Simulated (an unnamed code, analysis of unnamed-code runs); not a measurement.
# H centre (neutral interstitial F) in BaF2: hyperfine coupling against experiment, part 2 of 2

Subject: H centre (neutral interstitial F) in BaF2. Wanted: its hyperfine coupling, in one set-up (PBEsol, 96-site cell, PBEsol lattice, 420 eV, k: the single point 1/4 1/4 1/4 then 2x2x2 shifted 0.5 0.5 0.5). The model is a cell of 96 host atoms with 1 F put in. The isotropic coupling follows from the spin density at the nucleus, the nuclear g-factor and the total spin. A local or semilocal functional is the cheapest first rung.

unnamed code; PBEsol, 96-site cell, PBEsol lattice, 420 eV, k: the single point 1/4 1/4 1/4 then 2x2x2 shifted 0.5 0.5 0.5.

So far: Set-up; Relaxation, charge 0.

### 2. Relaxation, charge 0 (continued)

Level of this step: plane-wave PAW DFT, PBEsol; relaxation of all atoms of a defect supercell (unnamed code).

Step by step:

```csv
step,energy less that of the first step (eV),largest force component (eV/Å)
1,0.0000,0.9190
2,-0.1942,0.4129
3,-0.4084,0.0729
4,-0.4252,0.0462
5,-0.4286,0.0673
6,-0.4279,0.0743
7,-0.4326,0.0076
```

Relaxation step 6 was tried and not accepted.

Forces are held to the 6 operations that the run works with; a distortion that breaks them can't arise in this run.

The atoms that moved most (Å):

```csv
atom,dx,dy,dz,length
F97,-0.280,-0.280,-0.280,0.484
F12,-0.202,-0.202,-0.202,0.349
F6,-0.092,0.079,0.079,0.146
F8,0.079,0.079,-0.092,0.146
F7,0.079,-0.092,0.079,0.146
F54,-0.063,0.000,0.000,0.063
F20,0.000,0.000,-0.063,0.063
F31,0.000,-0.063,0.000,0.063
```

Neighbours of F97 at the end:

```csv
atom,distance (Å)
F12,2.069
F8,2.667
F7,2.667
F6,2.667
Ba16,2.779
Ba50,2.779
Ba27,2.779
F11,2.963
F10,2.963
F9,2.963
```

This step gave:

- free energy: -239825.0860 eV
- total moment: 1.000 μB
- integral of the absolute spin density: 1.105 μB
- spin contamination: 0.002228

The relaxation ends 4.5 meV an atom lower, with a largest force component of 0.0076 eV/Å.

### 3. Contact spin densities

The relaxed structure is kept, and the final numbers are taken at the final level and k-points.

This step: plane-wave PAW DFT, PBEsol; single point of a defect supercell.

File point/input.yaml:

```yaml
crystal:
  lattice:
    - [12.27562132, 0.0, 0.0]
    - [0.0, 12.27562132, 0.0]
    - [0.0, 0.0, 12.27562132]
  atoms:
    - { symbol: Ba, position: [0.001583269, 0.001583269, 0.001583269] }
    - { symbol: Ba, position: [0.002439854, 0.252267063, 0.252267063] }
[... 3 atom lines left out ...]
    - { symbol: F, position: [0.117465068, 0.381471496, 0.381471496] }
    - { symbol: F, position: [0.381471496, 0.117465068, 0.381471496] }
    - { symbol: F, position: [0.381471496, 0.381471496, 0.117465068] }
[... 3 atom lines left out ...]
    - { symbol: F, position: [0.375047516, 0.375047516, 0.375047516] }
[... 3 atom lines left out ...]
    - { symbol: Ba, position: [0.246454581, 0.246454581, 0.499771855] }
[... 3 atom lines left out ...]
    - { symbol: F, position: [0.374996807, 0.374996807, 0.619868453] }
[... 6 atom lines left out ...]
    - { symbol: Ba, position: [0.246454581, 0.499771855, 0.246454581] }
[... 3 atom lines left out ...]
    - { symbol: F, position: [0.374996807, 0.619868453, 0.374996807] }
[... 18 atom lines left out ...]
    - { symbol: Ba, position: [0.499771855, 0.246454581, 0.246454581] }
[... 3 atom lines left out ...]
    - { symbol: F, position: [0.619868453, 0.374996807, 0.374996807] }
[... 30 atom lines left out ...]
    - { symbol: Ba, position: [0.502801813, 0.502801813, 0.502801813] }
[... 11 atom lines left out ...]
    - { symbol: F, position: [0.277729197, 0.277729197, 0.277729197] }
basis:
  ecutwfc: 420
  xc_grid: 2
hamiltonian:
  xc: pbesol
kpoints:
  mp_grid: { grid: [2, 2, 2], shift: [0.5, 0.5, 0.5] }
magnetization:
  spin_polarized: true
  initial_magnetization: 1
  spin_locking: { lock_magnetization: hard }
scf:
  occupations: { method: fermi_dirac, width: 0.01 }
  max_iter: 120
output:
  forces: true
  efg: {}
  eigenvalues: true
checkpoint:
  read: "../relax.run"
```

On the command line:

```bash
dft run input.yaml --threads 4 --pin off --max-ram 14131MiB --backend cpu --events-out ev --progress --plain --runs-dir out
```

Numbers of over 12 decimals in the logs are rounded to 6 here.

Output:

```text
[...]
Ba: output.efg is read without spin–orbit coupling, which moves field gradients at and beside such atoms by some per cent and up to a factor of two; PAW files take it under magnetization.noncollinear and magnetization.spin_orbit
[...]
Crystal: 97 atoms, lattice volume = 1849.824 Å³
Basis set: ecut = 420 eV, 36137 PW (Γ), exchange–correlation on 180×180×180 points (8 copies of the dense FFT grid, shifted against one another)
Bands: 485, of which v1, the nominal top of the filled ones, is band 388 counted from 1 (387 counted from 0)
Symmetry: 6 space group operations
[...]
k-points: 2 of 8 (time reversal used)
[...]
Starting moments: Σ|m| = 1 μB on 97 of 97 sites; this step starts from the density that it was given
[...]
iter 1 solved again at ethr=2.94e-7 eV; its pass at ethr=3.10e-3 eV (dr2=2.28e-3 eV) is discarded
[...]
atom  12  F  V_zz =   +17.223825   η = 0.0000   by run symmetry: allowed
[...]
atom  16  Ba V_zz =    -3.758578   η = 0.0679   by run symmetry: allowed
[...]
atom  27  Ba V_zz =    -3.758578   η = 0.0679   by run symmetry: allowed
[...]
atom  31  F  V_zz =    +0.545469   η = 0.0359   by run symmetry: allowed
[...]
atom  50  Ba V_zz =    -3.758578   η = 0.0679   by run symmetry: allowed
[...]
atom  85  Ba V_zz =    +6.626625   η = 0.0000   by run symmetry: allowed
[...]
atom  97  F  V_zz =   +26.777196   η = 0.0000   by run symmetry: allowed
[...]
--- Band table (eV) ---
[...]
[... further k-points left out ...]
[key lines of the parts left out:]
SCF converged after 7 iterations
Magnetization: 1.0000 μB (388.0000 up, 387.0000 down)
Free energy (F): -239825.085172 eV
Fermi energy:    3.593413 (↑ 6.975817, ↓ 3.593335) eV
```

Wall time 2.4 min (4 threads of AMD EPYC 9R14 (Zen 4), shared host); peak memory 8.5 GiB.

Read from the output:

```yaml
free_energy: -239825.0852 eV
total_moment: 1.0000 μB
integral_of_the_absolute_spin_density: 1.105 μB
spin_contamination: 0.002232
```

The largest moments in the atoms' spheres: F97 0.49, F12 0.34, F5 0.02, F10 0.02, F9 0.02, F11 0.02 μB.

Contact couplings A = (2/3) μ0 ge μB gN μN ρs / (2S h), for each element's most abundant magnetic isotope:

```csv
atom,isotope,distance from the centre (Å),contact spin density (e/Å³),A (MHz)
F12,19F,0.79,0.367,228.9
F97,19F,1.28,0.243,151.2
Ba16,137Ba,2.54,-0.103,-7.6
Ba27,137Ba,2.54,-0.103,-7.6
Ba50,137Ba,2.54,-0.103,-7.6
Ba85,137Ba,3.51,0.0679,5.0
F89,19F,6.09,0.00806,5.0
F9,19F,3.77,0.00622,3.9
F10,19F,3.77,0.00622,3.9
F11,19F,3.77,0.00622,3.9
```

### 4. Summary of results

```
19F on the interstitial side, contact part : 151.2 MHz
19F on the lattice side, contact part      : 228.9 MHz
integral of the absolute spin density      : 1.10 μB
time of the whole chain                    : 11 min on 4 threads
```

**Reading.** 19F on the interstitial side, contact part: computed 151.2 MHz, measured 742.7 MHz; 591.4 MHz (80 %) below the measurement. 19F on the lattice side, contact part: computed 228.9 MHz, measured 689.4 MHz; 460.5 MHz (67 %) below the measurement. Only the isotropic (Fermi contact) part is computed, with core polarisation; no vibrational averaging.

[Logs are printed without paths, hosts, clocks, repeated set-up lines and the standing remarks that a program may print on its own settings, such as how far it seeks lower states.]

[Hosts, paths, dates, database ids (printed as entryN), source tags and the programs' standing remarks are cut or masked in the printed files.]

[For some hosts the program warned that the k-mesh of the response run may be too coarse for force constants and the static dielectric constant; such warnings are not shown here.]
